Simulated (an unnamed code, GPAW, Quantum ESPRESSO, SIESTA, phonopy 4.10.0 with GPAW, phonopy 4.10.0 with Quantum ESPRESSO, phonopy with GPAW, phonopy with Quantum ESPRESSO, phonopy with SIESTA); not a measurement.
# BN (F-43m): modes at Γ in several programs

Aim: the zone-centre modes of BN (F-43m) from the forces on displaced atoms, in more than one program.

Calculated with Quantum ESPRESSO 7.5; DFT LDA, scalar-relativistic, plane waves, JTH PAW pseudopotentials (first level).

## 1. Starting point

Symmetry: F-43m, No. 216, cubic system. The conventional cell has a = 3.626 Å, b = 3.626 Å, c = 3.626 Å, α = 90.00°, β = 90.00°, γ = 90.00°. Nearest to B lie 4 N at 1.57 Å. Nearest to N lie 4 B at 1.57 Å. Farther neighbours and most contacts between anions are not listed.

As a file:

```cif
data_structure
_symmetry_space_group_name_H-M 'F-43m'
_symmetry_Int_Tables_number 216
_cell_length_a 3.6260
_cell_length_b 3.6260
_cell_length_c 3.6260
_cell_angle_alpha 90.000
_cell_angle_beta 90.000
_cell_angle_gamma 90.000
_cell_volume 47.67
loop_
_atom_site_label
_atom_site_type_symbol
_atom_site_symmetry_multiplicity
_atom_site_Wyckoff_symbol
_atom_site_fract_x
_atom_site_fract_y
_atom_site_fract_z
_atom_site_occupancy
B1 B 4 a 0.00000 0.00000 0.00000 1
N1 N 4 c 0.75000 0.25000 0.75000 1
```

## 2. A probe with smearing

A cheap run with smearing and empty bands tells whether the crystal has a gap, which sets the smearing width and the k meshes later on.

This step: DFT LDA, scalar-relativistic, plane waves, PAW; PAW set soft_1 (unnamed code).

The input, input.yaml:

```yaml
crystal:
  lattice:
    - [-1.813001, 0.0, 1.813001]
    - [0.0, 1.813001, 1.813001]
    - [-1.813001, 1.813001, 0.0]
  atoms:
    - { symbol: B, position: [0.0, 0.0, 0.0] }
    - { symbol: "N", position: [0.75, 0.75, 0.75] }
kpoints:
  mp_grid: { grid: [8, 8, 8] }
hamiltonian:
  xc: lda
  pseudopotentials: { kind: paw, paw: { folder: soft_1 }, xc_functional: pbe }
scf:
  occupations: { method: gaussian, width: 0.1 }
output:
  forces: true
  stress: true
  eigenvalues: true
```

Launch:

```sh
> dft run input.yaml --threads 2 --pin off --max-ram 5120MiB --backend cpu --events-out ev --progress --plain --runs-dir out
```

Numbers of over 12 decimals in the logs are rounded to 6 here.

The program printed:

```text
Engine: dft, aarch64-unknown-linux-gnu
Pseudopotentials: kind: paw
Pseudopotential: B, paw, valence charge 3, recommended cutoff 420 eV (normal), soft_1/B.paw
Pseudopotential: N, paw, valence charge 5, recommended cutoff 420 eV (normal), soft_1/N.paw
Functional definition: SPW92
  exchange = slater_x
  correlation = pw_c
Crystal: 2 atoms, lattice volume = 11.919 Å³
Basis set: ecut = 420 eV, 259 PW (Γ)
Bands: 8, of which v1, the nominal top of the filled ones, is band 4 counted from 1 (3 counted from 0)
Symmetry: 24 space group operations
Space group: F-43m (ITA 216), of the structure as read, at distance tolerance 2.3e-5 Å
k-points: 29 of 512 (time reversal used)
Non-local potential: B, projectors of the file, l = 0: 2, l = 1: 2, l = 2: 1
Non-local potential: N, projectors of the file, l = 0: 2, l = 1: 2, l = 2: 1
PAW form: soft (Blöchl's): semilocal exchange-correlation on the pseudo side does not see the compensation charge
[...]
E_ewald      = -357.297240
  E_core_change = 0.125878  (= ΣΔE_core)
  E_smearing   = -0.000000  (= −TS)
  E_closure    = 0.000000  (closes the sum)
  Σ components = -526.450236   (vs F -526.450236, Δ=0.00e0)
--- Forces (eV/Å), atoms counted from 1 ---
  atom   1  B      0.00000000     0.00000000     0.00000000
  atom   2  N      0.00000000    -0.00000000     0.00000000
  max |Σ_I F_I| component: 2.78e-16 eV/Å
--- Stress (GPa, compression-positive) ---
      -14.389861       0.000000       0.000000
        0.000000     -14.389861       0.000000
        0.000000       0.000000     -14.389861
  P = ⅓ Tr σ = -14.3899 GPa (-143.899 kbar)
--- Band table (eV; the first three rows and the last of 29) ---
  k-point 0: bands = ["-9.2056", "10.7664", "10.7664", "10.7664", "19.4145", "19.4145", "19.4145", "21.0316"]
  k-point 1: bands = ["-8.8276", "8.9172", "10.3878", "10.3878", "19.7987", "19.9784", "19.9784", "22.1711"]
  k-point 2: bands = ["-7.7289", "5.3509", "9.6434", "9.6434", "20.2968", "20.9175", "20.9175", "24.1143"]
  k-point 28: bands = ["-3.2755", "3.3014", "3.8128", "4.2713", "20.1669", "23.8719", "24.9625", "25.2809"]
[key lines of the parts left out:]
SCF converged after 7 iterations
Free energy (F): -526.450236 eV
Fermi energy:    12.938707 eV
```

It took 0.38 s on 2 threads of Arm Neoverse V1, shared host; peak memory 0.23 GiB.

Worked out from the results:

| Item | Value |
| --- | --- |
| pressure | -14.39 GPa |
| gap on the k-mesh | 4.345 eV |
| volume per atom | 5.959 Å³ |

A gap of 4.3 eV opens on this mesh, so the crystal is taken as an insulator; the start stands at -14 GPa.

## 3. The level's own cell, Quantum ESPRESSO LDA

A level has its own equilibrium cell, which is sought here; levels that aren't relaxed below take the first one's cell. Plane waves with JTH PAW potentials: the basis doesn't move with the atoms and converges with the cutoff.

This step: DFT LDA, scalar-relativistic, plane waves, JTH PAW pseudopotentials (Quantum ESPRESSO 7.5).

The input, relax.py:

```python
import os
import numpy as np
from ase.io import read, write
from ase.calculators.espresso import Espresso, EspressoProfile
from ase.constraints import FixSymmetry
from ase.optimize import BFGS
from ase.filters import FrechetCellFilter

def calculator(label):
    return Espresso(profile=EspressoProfile(command='mpirun -n 2 pw.x -nk 2', pseudo_dir=os.path.abspath('pseudo')), directory=label,
                    pseudopotentials={'B': 'B.upf', 'N': 'N.upf'}, kpts=(10, 10, 10),
                    input_data=dict(ecutwfc=68.0, ecutrho=340.0, occupations='smearing', smearing='gaussian', degauss=0.002, conv_thr=1e-10,
                                    mixing_beta=0.7, electron_maxstep=200, tprnfor=True, tstress=True))

atoms = read('POSCAR')
atoms.set_constraint(FixSymmetry(atoms, symprec=1e-3))
atoms.calc = calculator('relax')
opt = BFGS(FrechetCellFilter(atoms), trajectory='relax.traj')
if not opt.run(fmax=0.002, steps=80):
    raise RuntimeError('relaxation not converged')
print('cell', atoms.cell.cellpar().round(4), 'volume per atom', round(atoms.get_volume() / len(atoms), 4))
```

The input, POSCAR:

```
B  N 
 1.0000000000000000
    -1.8130010000000001    0.0000000000000000    1.8130010000000001
     0.0000000000000000    1.8130010000000001    1.8130010000000001
    -1.8130010000000001    1.8130010000000001    0.0000000000000000
 B   N  
   1   1
Direct
 -0.0000000000000000  0.0000000000000000 -0.0000000000000000
  0.7499999999999999  0.7499999999999999  0.7500000000000001
```

Launch:

```sh
> python relax.py
```

The program printed:

```text
[clock times left out]
Step          Energy          fmax
BFGS:    0     -525.445995        0.555495
BFGS:    1     -525.456932        0.392957
BFGS:    2     -525.467039        0.013785
BFGS:    3     -525.467099        0.000347
cell [ 2.5303  2.5303  2.5303 60.     60.     60.    ] volume per atom 5.7273
```

Step by step:

| step | energy less that of the first step (eV) | volume (Å³) |
| --- | --- | --- |
| 1 | 0.0000 | 11.92 |
| 2 | -0.0109 | 11.78 |
| 3 | -0.0210 | 11.44 |
| 4 | -0.0211 | 11.45 |

| conventional cell, symmetrised | before | after | change |
| --- | --- | --- | --- |
| a (Å) | 3.626 | 3.578 | -1.3 % |
| b (Å) | 3.626 | 3.578 | -1.3 % |
| c (Å) | 3.626 | 3.578 | -1.3 % |
| volume (Å³/atom) | 5.96 | 5.73 | -3.9 % |

Final coordinates:

```
B N
1.0
    -1.78916    0.00000    1.78916
     0.00000    1.78916    1.78916
    -1.78916    1.78916    0.00000
B N
1 1
Direct
  0.00000 0.00000 0.00000
  0.75000 0.75000 0.75000
```

Numbers from this step:

```yaml
volume_per_atom: 5.727 Å³
```

The cutoff is raised for this step, since the stress converges more slowly than the forces and a low one would shrink the cell.

## 4. Displaced cells, Quantum ESPRESSO LDA (own cell)

At the zone centre all cells move alike, so single atoms of the unit cell are moved, by 0.02 Å along the few directions that symmetry leaves unlike.

The input, forces.py:

```python
import os
import numpy as np
from ase.io import read, write
from ase.calculators.espresso import Espresso, EspressoProfile
from glob import glob

def calculator(label):
    return Espresso(profile=EspressoProfile(command='mpirun -n 2 pw.x -nk 2', pseudo_dir=os.path.abspath('pseudo')), directory=label,
                    pseudopotentials={'B': 'B.upf', 'N': 'N.upf'}, kpts=(10, 10, 10),
                    input_data=dict(ecutwfc=50.0, ecutrho=250.0, occupations='smearing', smearing='gaussian', degauss=0.002, conv_thr=1e-10,
                                    mixing_beta=0.7, electron_maxstep=200, tprnfor=True, tstress=False))

forces = []
for name in sorted(glob('POSCAR-*')):
    atoms = read(name, format='vasp')
    atoms.calc = calculator(name.replace('POSCAR', 'disp'))
    forces.append(atoms.get_forces())
    print(name, 'energy', round(atoms.get_potential_energy(), 6), 'eV  largest force', round(float(abs(forces[-1]).max()), 5), 'eV/A', flush=True)
np.save('forces.npy', np.array(forces))
```

The input, POSCAR:

```
B  N 
 1.0000000000000000
    -1.7891633000000005    0.0000000000000000    1.7891633000000002
     0.0000000000000000    1.7891633000000009    1.7891633000000005
    -1.7891633000000005    1.7891633000000009    0.0000000000000000
 B   N  
   1   1
Direct
 -0.0000000000000000  0.0000000000000000 -0.0000000000000000
  0.7500000000000001  0.7499999999999999  0.7500000000000000
```

The input, displace.py:

```python
import phonopy
from phonopy.interface.calculator import read_crystal_structure, write_supercells_with_displacements

cell, info = read_crystal_structure('POSCAR', interface_mode='vasp')
ph = phonopy.Phonopy(cell, supercell_matrix=[1, 1, 1], primitive_matrix='P')
ph.generate_displacements(distance=0.02)
write_supercells_with_displacements('vasp', ph.supercell, ph.supercells_with_displacements)
ph.save('phonopy_disp.yaml')
print(len(ph.supercells_with_displacements), 'displaced supercells of', len(ph.supercell), 'atoms')
```

Launch:

```sh
> python displace.py
> python forces.py
```

The program printed:

```text
POSCAR-001 energy -525.454962 eV  largest force 0.36388 eV/A
POSCAR-002 energy -525.454962 eV  largest force 0.36388 eV/A
```

The largest force component is 0.36 eV/Å. The forces are taken at 50 Ry, well under the cutoff of the relaxation, so they carry a larger basis error.

## 5. From forces to phonons, Quantum ESPRESSO LDA (own cell)

Forces over shifts give the constants, symmetry fills in the rest, and the drift of the forces is removed so that the acoustic modes vanish at Γ.

The input, phonons.py:

```python
import numpy as np
import phonopy

ph = phonopy.load('phonopy_disp.yaml', produce_fc=False, is_nac=False)
f = np.load('forces.npy')
ph.forces = f - f.mean(axis=1, keepdims=True)
ph.produce_force_constants()
ph.symmetrize_force_constants()
ph.run_qpoints([[0, 0, 0]])
print('THz', np.round(ph.qpoints.frequencies[0], 3))
ph.set_irreps([0, 0, 0], degeneracy_tolerance=0.05)
ph.show_irreps()
```

Launch:

```sh
> python phonons.py
```

The program printed:

```text
THz [-0.    -0.     0.    32.103 32.103 32.103]

-------------------------------
  Irreducible representations
-------------------------------
q-point: [0. 0. 0.]
Point group: -43m
Point group at q-point: -43m

Original rotation matrices:

     1         2         3         4         5         6
 --------  --------  --------  --------  --------  --------
  1  0  0  -1 -1 -1   0  1  0   0  0  1   0  0  1   1  0  0
  0  1  0   0  0  1   1  0  0  -1 -1 -1  -1 -1 -1   0  1  0
  0  0  1   1  0  0  -1 -1 -1   0  1  0   1  0  0  -1 -1 -1

     7         8         9        10        11        12
 --------  --------  --------  --------  --------  --------
 -1 -1 -1   0  1  0   0  0  1   1  0  0  -1 -1 -1   0  1  0
  0  0  1   1  0  0   0  1  0   0  0  1   1  0  0  -1 -1 -1
  0  1  0   0  0  1  -1 -1 -1   0  1  0   0  0  1   1  0  0

    13        14        15        16        17        18
 --------  --------  --------  --------  --------  --------
  1  0  0  -1 -1 -1   0  1  0   0  0  1  -1 -1 -1   0  1  0
 -1 -1 -1   0  1  0   0  0  1   1  0  0   0  1  0   0  0  1
  0  1  0   0  0  1   1  0  0  -1 -1 -1   1  0  0  -1 -1 -1

    19        20        21        22        23        24
 --------  --------  --------  --------  --------  --------
  0  0  1   1  0  0   0  1  0   0  0  1   1  0  0  -1 -1 -1
  1  0  0  -1 -1 -1  -1 -1 -1   0  1  0   0  0  1   1  0  0
  0  1  0   0  0  1   0  0  1   1  0  0  -1 -1 -1   0  1  0

Transformation matrix:

-0.500  0.000 -0.500
 0.000  0.500  0.500
 0.500  0.500  0.000

Rotation matrices after transformation matrix:

     E        S4        C2        S4        C2        sgd
 --------  --------  --------  --------  --------  --------
  1  0  0   0  1  0  -1  0  0   0 -1  0   1  0  0   0  1  0
  0  1  0  -1  0  0   0 -1  0   1  0  0   0 -1  0   1  0  0
  0  0  1   0  0 -1   0  0  1   0  0 -1   0  0 -1   0  0  1

    C2        sgd       C3        sgd       C3        S4
 --------  --------  --------  --------  --------  --------
 -1  0  0   0 -1  0   0  0  1   0  0 -1   0  0  1   0  0 -1
  0  1  0  -1  0  0   1  0  0   0  1  0  -1  0  0   0 -1  0
  0  0 -1   0  0  1   0  1  0  -1  0  0   0 -1  0   1  0  0

    C3        sgd       C3        S4        C3        S4
 --------  --------  --------  --------  --------  --------
  0  0 -1   0  0  1   0  0 -1   0  0  1   0  1  0  -1  0  0
  1  0  0   0  1  0  -1  0  0   0 -1  0   0  0  1   0  0 -1
  0 -1  0   1  0  0   0  1  0  -1  0  0   1  0  0   0  1  0

    C3        sgd       C3        sgd       C3        S4
 --------  --------  --------  --------  --------  --------
  0 -1  0   1  0  0   0 -1  0   1  0  0   0  1  0  -1  0  0
  0  0  1   0  0 -1   0  0 -1   0  0  1   0  0 -1   0  0  1
 -1  0  0   0 -1  0   1  0  0   0  1  0  -1  0  0   0 -1  0

Character table:

  1 (  -0.000): T2
    ( 3,   0.0) ( 1, 180.0) ( 1, 180.0) ( 1, 180.0) ( 1, 180.0) ( 1,   0.0)
    ( 1, 180.0) ( 1,   0.0) ( 0,   0.0) ( 1,   0.0) ( 0,   0.0) ( 1, 180.0)
    ( 0,   0.0) ( 1,   0.0) ( 0,   0.0) ( 1, 180.0) ( 0,   0.0) ( 1, 180.0)
    ( 0,   0.0) ( 1,   0.0) ( 0,   0.0) ( 1,   0.0) ( 0,   0.0) ( 1, 180.0)

  4 (  32.103): T2
    ( 3,   0.0) ( 1, 180.0) ( 1, 180.0) ( 1, 180.0) ( 1, 180.0) ( 1,   0.0)
    ( 1, 180.0) ( 1,   0.0) ( 0,   0.0) ( 1,   0.0) ( 0,   0.0) ( 1, 180.0)
    ( 0,   0.0) ( 1,   0.0) ( 0,   0.0) ( 1, 180.0) ( 0,   0.0) ( 1, 180.0)
    ( 0,   0.0) ( 1,   0.0) ( 0,   0.0) ( 1,   0.0) ( 0,   0.0) ( 1, 180.0)
```

Worked out from the results:

```
highest optical zone-centre mode (no LO-TO term) : 1071 cm⁻¹
lowest optical zone-centre mode                  : 1071 cm⁻¹
```

No LO-TO term; unit eigenvectors of the mass-weighted matrix. Modes at Γ, with each element's share of the kinetic energy:

| mode | frequency (cm⁻¹) | symmetry | B % | N % |
| --- | --- | --- | --- | --- |
| 1 | 0.0 | T2 | 44 | 56 |
| 2 | 0.0 | T2 | 44 | 56 |
| 3 | 0.0 | T2 | 44 | 56 |
| 4 | 1070.8 | T2 | 56 | 44 |
| 5 | 1070.8 | T2 | 56 | 44 |
| 6 | 1070.8 | T2 | 56 | 44 |

Displacements in mode 4 (1070.8 cm⁻¹), the largest set to 1:
```
B1   0.00 -0.50  1.00
N2   0.00  0.39 -0.77
```

The lowest optical mode at Γ lies at 1071 cm⁻¹.

## 6. Forces on displaced atoms, GPAW LDA

Plane waves don't move with the atoms and converge with the cutoff; the PAW setups add fixed atomic parts.

This step: DFT LDA, scalar-relativistic, plane waves, GPAW PAW setups (GPAW 26.7.0).

The input, forces.py:

```python
import os
import numpy as np
from ase.io import read, write
from gpaw import GPAW, PW, FermiDirac
from glob import glob
from ase.parallel import parprint, world

def calculator(label):
    return GPAW(mode=PW(650), xc='LDA', kpts={'size': (10, 10, 10), 'gamma': True}, occupations=FermiDirac(0.01),
                convergence={'forces': 1e-4, 'density': 1e-7}, maxiter=200, txt=label + '.txt')

forces = []
for name in sorted(glob('POSCAR-*')):
    atoms = read(name, format='vasp')
    atoms.calc = calculator(name.replace('POSCAR', 'disp'))
    forces.append(atoms.get_forces())
    parprint(name, 'energy', round(atoms.get_potential_energy(), 6), 'eV  largest force', round(float(abs(forces[-1]).max()), 5), 'eV/A', flush=True)
if world.rank == 0:
    np.save('forces.npy', np.array(forces))
```

POSCAR is that of step 4.

displace.py is that of step 4.

Launch:

```sh
> python displace.py
> mpirun -n 2 gpaw python forces.py
```

The program printed:

```text
POSCAR-001 energy -19.392204 eV  largest force 0.36358 eV/A
POSCAR-002 energy -19.392202 eV  largest force 0.36362 eV/A
```

Worked out from the results:

- net force left over, by displaced cell: 3.00e-5, 4.00e-5 eV/Å

The largest force component is 0.36 eV/Å.

## 7. Force constants by phonopy, GPAW LDA

phonons.py is that of step 5.

Launch:

```sh
> python phonons.py
```

The program printed:

```text
THz [-0.   -0.    0.   32.09 32.09 32.09]

-------------------------------
  Irreducible representations
-------------------------------
q-point: [0. 0. 0.]
Point group: -43m
Point group at q-point: -43m

Original rotation matrices:

     1         2         3         4         5         6
 --------  --------  --------  --------  --------  --------
  1  0  0  -1 -1 -1   0  1  0   0  0  1   0  0  1   1  0  0
  0  1  0   0  0  1   1  0  0  -1 -1 -1  -1 -1 -1   0  1  0
  0  0  1   1  0  0  -1 -1 -1   0  1  0   1  0  0  -1 -1 -1

     7         8         9        10        11        12
 --------  --------  --------  --------  --------  --------
 -1 -1 -1   0  1  0   0  0  1   1  0  0  -1 -1 -1   0  1  0
  0  0  1   1  0  0   0  1  0   0  0  1   1  0  0  -1 -1 -1
  0  1  0   0  0  1  -1 -1 -1   0  1  0   0  0  1   1  0  0

    13        14        15        16        17        18
 --------  --------  --------  --------  --------  --------
  1  0  0  -1 -1 -1   0  1  0   0  0  1  -1 -1 -1   0  1  0
 -1 -1 -1   0  1  0   0  0  1   1  0  0   0  1  0   0  0  1
  0  1  0   0  0  1   1  0  0  -1 -1 -1   1  0  0  -1 -1 -1

    19        20        21        22        23        24
 --------  --------  --------  --------  --------  --------
  0  0  1   1  0  0   0  1  0   0  0  1   1  0  0  -1 -1 -1
  1  0  0  -1 -1 -1  -1 -1 -1   0  1  0   0  0  1   1  0  0
  0  1  0   0  0  1   0  0  1   1  0  0  -1 -1 -1   0  1  0

Transformation matrix:

-0.500  0.000 -0.500
 0.000  0.500  0.500
 0.500  0.500  0.000

Rotation matrices after transformation matrix:

     E        S4        C2        S4        C2        sgd
 --------  --------  --------  --------  --------  --------
  1  0  0   0  1  0  -1  0  0   0 -1  0   1  0  0   0  1  0
  0  1  0  -1  0  0   0 -1  0   1  0  0   0 -1  0   1  0  0
  0  0  1   0  0 -1   0  0  1   0  0 -1   0  0 -1   0  0  1

    C2        sgd       C3        sgd       C3        S4
 --------  --------  --------  --------  --------  --------
 -1  0  0   0 -1  0   0  0  1   0  0 -1   0  0  1   0  0 -1
  0  1  0  -1  0  0   1  0  0   0  1  0  -1  0  0   0 -1  0
  0  0 -1   0  0  1   0  1  0  -1  0  0   0 -1  0   1  0  0

    C3        sgd       C3        S4        C3        S4
 --------  --------  --------  --------  --------  --------
  0  0 -1   0  0  1   0  0 -1   0  0  1   0  1  0  -1  0  0
  1  0  0   0  1  0  -1  0  0   0 -1  0   0  0  1   0  0 -1
  0 -1  0   1  0  0   0  1  0  -1  0  0   1  0  0   0  1  0

    C3        sgd       C3        sgd       C3        S4
 --------  --------  --------  --------  --------  --------
  0 -1  0   1  0  0   0 -1  0   1  0  0   0  1  0  -1  0  0
  0  0  1   0  0 -1   0  0 -1   0  0  1   0  0 -1   0  0  1
 -1  0  0   0 -1  0   1  0  0   0  1  0  -1  0  0   0 -1  0

Character table:

  1 (  -0.000): T2
    ( 3,   0.0) ( 1, 180.0) ( 1, 180.0) ( 1, 180.0) ( 1, 180.0) ( 1,   0.0)
    ( 1, 180.0) ( 1,   0.0) ( 0,   0.0) ( 1,   0.0) ( 0,   0.0) ( 1, 180.0)
    ( 0,   0.0) ( 1,   0.0) ( 0,   0.0) ( 1, 180.0) ( 0,   0.0) ( 1, 180.0)
    ( 0,   0.0) ( 1,   0.0) ( 0,   0.0) ( 1,   0.0) ( 0,   0.0) ( 1, 180.0)

  4 (  32.090): T2
    ( 3,   0.0) ( 1, 180.0) ( 1, 180.0) ( 1, 180.0) ( 1, 180.0) ( 1,   0.0)
    ( 1, 180.0) ( 1,   0.0) ( 0,   0.0) ( 1,   0.0) ( 0,   0.0) ( 1, 180.0)
    ( 0,   0.0) ( 1,   0.0) ( 0,   0.0) ( 1, 180.0) ( 0,   0.0) ( 1, 180.0)
    ( 0,   0.0) ( 1,   0.0) ( 0,   0.0) ( 1,   0.0) ( 0,   0.0) ( 1, 180.0)
```

Numbers from this step:

* highest optical zone-centre mode (no LO-TO term): 1070 cm⁻¹
* lowest optical zone-centre mode: 1070 cm⁻¹

No LO-TO term; unit eigenvectors of the mass-weighted matrix. Modes at Γ, with each element's share of the kinetic energy:

| mode | frequency (cm⁻¹) | symmetry | B % | N % |
| --- | --- | --- | --- | --- |
| 1 | 0.0 | T2 | 44 | 56 |
| 2 | 0.0 | T2 | 44 | 56 |
| 3 | 0.0 | T2 | 44 | 56 |
| 4 | 1070.4 | T2 | 56 | 44 |
| 5 | 1070.4 | T2 | 56 | 44 |
| 6 | 1070.4 | T2 | 56 | 44 |

The highest optical mode goes from 1070.8 cm⁻¹ in the first level to 1070.4 cm⁻¹ in the same cell.

## 8. Side by side: Quantum ESPRESSO LDA JTH PAW 50 (own cell) and GPAW LDA 650

Modes are matched by rank at each shared wavevector, so modes of unlike symmetry can be paired where their order differs.

Numbers from this step:

- root-mean-square difference: 0.43 cm⁻¹
- largest difference: 0.43 cm⁻¹

Mode numbers are those of the first run; the acoustic modes at Γ are left out. Frequencies side by side, by row:

| q (reciprocal lattice) | mode | Quantum ESPRESSO LDA JTH PAW 50 (own cell) (cm⁻¹) | GPAW LDA 650 (cm⁻¹) |
| --- | --- | --- | --- |
| 0 0 0 | 4 | 1071 | 1070 |
| 0 0 0 | 5 | 1071 | 1070 |
| 0 0 0 | 6 | 1071 | 1070 |

The largest difference on the solved modes is 0.43 cm⁻¹, 0.040 % of the first level's highest frequency.

(Continued in part 2 of 2.)

[Host names and launcher messages were left out of these logs when they were recorded.]

[Logs are printed without paths, hosts, clocks, repeated set-up lines and the standing remarks that a program may print on its own settings, such as how far it seeks lower states.]

[Hosts, paths, dates, database ids (printed as entryN), source tags and the programs' standing remarks are cut or masked in the printed files.]
